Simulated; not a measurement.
# Cost against accuracy in the optics of GaN, part 2 of 2

How far do the settings move the optical read-outs of GaN? The cell comes from an older database entry, whose edges can differ from later determinations, mostly by under a per cent.

DFT, PBE, plane-wave PAW, default files, scalar-relativistic, independent-particle optical response without local fields.

So far. Step 5 (Scissors of 1.2 eV): ε∞ goes from 5.92 to 5.21, the least direct gap goes from 1.96 to 3.16 eV, the onset goes from 1.99 to 3.16 eV and the main peak goes from 7.87 to 9.07 eV, at about the same cost.

The database entry behind the starting cell differs from later determinations by our own check (about 0.3 % short, ideal inner coordinate), so it need not match the best structure at ambient conditions.

### Step 6. Scissors of 1.6 eV (continued)

The Im ε, E ∥ x or y has structure finer than the step of the table below, so its rows give means over 0.5 eV, whole bins alone (the curve runs from 0 to 14 eV). Peaks (eV: height): base run 6.60: 8.32, 7.85: 9.02, 9.05: 7.44, 11.00: 7.56; scissors of 1.6 eV 8.20: 8.32, 9.45: 9.02, 10.65: 7.44, 12.60: 7.56.

The runs together, line E ∥ x or y. Table of Im ε, E ∥ x or y by photon energy; means over each step:

```csv
photon energy (eV),base run,scissors of 1.6 eV
1.5,1.6e-5,0
2.0,0.357,0
2.5,1.07,0
3.0,1.28,0
3.5,1.40,0.198
4.0,1.52,0.988
4.5,1.71,1.25
5.0,2.20,1.38
5.5,4.80,1.49
6.0,6.02,1.66
6.5,7.35,2.05
7.0,6.63,4.00
7.5,6.59,6.22
8.0,8.59,6.87
8.5,5.65,7.04
9.0,6.71,6.21
9.5,6.32,8.57
10.0,4.97,6.25
10.5,4.60,6.34
11.0,6.96,6.41
11.5,6.84,5.40
12.0,5.08,4.30
12.5,3.38,6.71
13.0,2.26,6.95
13.5,1.97,5.52
```

ε∞ goes from 5.92 to 5.02, the least direct gap goes from 1.96 to 3.56 eV, the onset goes from 1.99 to 3.56 eV and the main peak goes from 7.87 to 9.47 eV, at about the same cost.

### Step 7. Scissors of 2 eV

Contents of input.yaml:

```yaml
crystal:
  lattice:
    - [3.18, 0.0, 0.0]
    - [-1.59, 2.753960784, 0.0]
    - [0.0, 0.0, 5.166]
  atoms:
    - { symbol: Ga, position: [0.6666666667, 0.3333333333, 0.5] }
    - { symbol: Ga, position: [0.3333333333, 0.6666666667, 0.0] }
    - { symbol: "N", position: [0.6666666667, 0.3333333333, 0.875] }
    - { symbol: "N", position: [0.3333333333, 0.6666666667, 0.375] }
kpoints:
  mp_grid: { grid: [9, 9, 5] }
scf:
  occupations: { method: fixed }
hamiltonian:
  xc: pbe
  pseudopotentials: { kind: paw }
output:
  optics:
    e_range: [0, 14]
    de: 0.05
    sigma: 0.1
    scissors: 2.0
    nscf_kmesh: { grid: [9, 9, 5] }
    bands: { spectra_wanted_up_to: 14 }
```

Started as:

```sh
$ dft run input.yaml --threads 4 --pin off --max-ram 8192MiB --backend cpu --events-out ev --progress --plain --runs-dir out
```

Numbers of over 12 decimals in the logs are rounded to 6 here.

The program printed:

```text
[...]
Crystal: 4 atoms, lattice volume = 45.242 Å³
Basis set: ecut = 420 eV, 881 PW (Γ)
Bands: 22, of which v1, the nominal top of the filled ones, is band 18 counted from 1 (17 counted from 0)
[...]
k-points: 36 of 405 (time reversal used)
[...]
SCF 1 converged in 9 iterations: F = -8335.796220 eV  dr2 = 2.42e-12
[...]
SCF converged after 9 iterations
Free energy (F): -8335.796220 eV
[...]
Fermi energy:    9.851949 eV
[...]
(head of the table of spectra)
# eps_inf(xx yy zz) = 4.829124 4.829124 4.908885
# eps_inf_bands = all
# eps_inf_summed_bands(xx yy zz) = 4.677061 4.677061 4.759687
# eps_inf_completed(xx yy zz) = 4.829124 4.829124 4.908885
# k_sum = mesh_cells
# eps2_relative_error = 0.0007
# eps_inf_relative_error = 0.0050
# f_sum_n_eff(xx yy zz) = 13.490782 13.490782 13.568780 of n_electrons = 36.000000
# f_sum_n_eff_momentum_only(xx yy zz) = 13.189553 13.189553 13.240400
# n_bands = 33
# n_bands_set_by = photon_energy
# valid_up_to_ev = 20.095289
# evaluated_top_ev = 42.600000
# all_electron_strengths = true
# band_completion = completed
# lanczos_steps = 6
# wanted_up_to_ev = 14.000000
# change_inside_cells = 0.0004 (estimated)
```

Wall time 24 s (4 threads of Arm Neoverse V2, shared host); peak memory 0.72 GiB.

Numbers from this step:

```
electronic dielectric constant ε∞, mean over x, y and z (by symmetry where fewer were run) : 4.856
absorption onset, first axis (α over 10⁴ cm⁻¹, or the direct gap if that lies higher)      : 3.964 eV
main peak of Im epsilon, first axis                                                        : 9.874 eV
least direct gap on the mesh                                                               : 3.964 eV
spectra valid up to                                                                        : 20.10 eV
```

The Im ε, E ∥ x or y has structure finer than the step of the table below, so its rows give means over 0.5 eV, whole bins alone (the curve runs from 0 to 14 eV). Peaks (eV: height): base run 6.60: 8.32, 7.85: 9.02, 9.05: 7.44, 11.00: 7.56; scissors of 2 eV 8.60: 8.32, 9.85: 9.02, 11.05: 7.44, 13.00: 7.56.

The runs together, line E ∥ x or y. The Im ε, E ∥ x or y by photon energy; means over each step:

```csv
photon energy (eV),base run,scissors of 2 eV
1.5,1.6e-5,0
2.0,0.357,0
2.5,1.07,0
3.0,1.28,0
3.5,1.40,1.6e-5
4.0,1.52,0.357
4.5,1.71,1.07
5.0,2.20,1.28
5.5,4.80,1.40
6.0,6.02,1.52
6.5,7.35,1.71
7.0,6.63,2.20
7.5,6.59,4.80
8.0,8.59,6.02
8.5,5.65,7.35
9.0,6.71,6.63
9.5,6.32,6.59
10.0,4.97,8.59
10.5,4.60,5.65
11.0,6.96,6.71
11.5,6.84,6.32
12.0,5.08,4.97
12.5,3.38,4.60
13.0,2.26,6.96
13.5,1.97,6.84
```

ε∞ goes from 5.92 to 4.86, the least direct gap goes from 1.96 to 3.96 eV, the onset goes from 1.99 to 3.96 eV and the main peak goes from 7.87 to 9.87 eV, at about the same cost.

### Step 8. Runs side by side

Times are for 4 threads of Arm Neoverse V2, shared host. The series side by side:

```csv
no.,run,least direct gap on the mesh (eV),"absorption onset, first axis (α over 10⁴ cm⁻¹, or the direct gap if that lies higher) (eV)","electronic dielectric constant ε∞, mean over x, y and z (by symmetry where fewer were run)","main peak of Im epsilon, first axis (eV)",time,memory (GiB)
1,spectrum,1.964,1.985,5.918,7.875,25 s,0.73
2,scissors of 0.4 eV,2.364,2.370,5.650,8.275,26 s,0.73
3,scissors of 0.8 eV,2.764,2.764,5.415,8.675,25 s,0.72
4,scissors of 1.2 eV,3.164,3.164,5.208,9.075,25 s,0.73
5,scissors of 1.6 eV,3.564,3.564,5.023,9.474,24 s,0.72
6,scissors of 2 eV,3.964,3.964,4.856,9.874,24 s,0.72
```

### Step 9. Results

```json
{"electronic dielectric constant ε∞, mean over x, y and z (by symmetry where fewer were run) (independent particles)": "5.92", "absorption onset, first axis (α over 10⁴ cm⁻¹, or the direct gap if that lies higher)": "1.99 eV", "main peak of Im epsilon, first axis": "7.87 eV", "photocurrent from vertical transitions in a film 500 nm thick on a perfect mirror (two passes), AM1.5G, no front reflection, all carriers collected": "14.5 mA/cm²"}
```

In words: ε∞ moves most in “scissors of 2 eV” (-18 %), “scissors of 1.6 eV” (-15 %) and “scissors of 1.2 eV” (-12 %). The absorption coefficient passes 10⁴ cm⁻¹ at 1.99 eV, inside the visible range. Across the runs of step 8 the least direct gap on the mesh runs from 1.96 eV (spectrum) to 3.96 eV (scissors of 2 eV). Excitons and phonon-assisted transitions are missing, and so are local fields; PBE gaps are as a rule too small, which pulls the onset down and ε∞ up. In the base run ε includes the program's bounded estimate of what the bands above those summed add.

[Logs are printed without paths, hosts, clocks, repeated set-up lines and the standing remarks that a program may print on its own settings, such as how far it seeks lower states.]

[Hosts, paths, dates, database ids (printed as entryN), source tags and the programs' standing remarks are cut or masked in the printed files.]
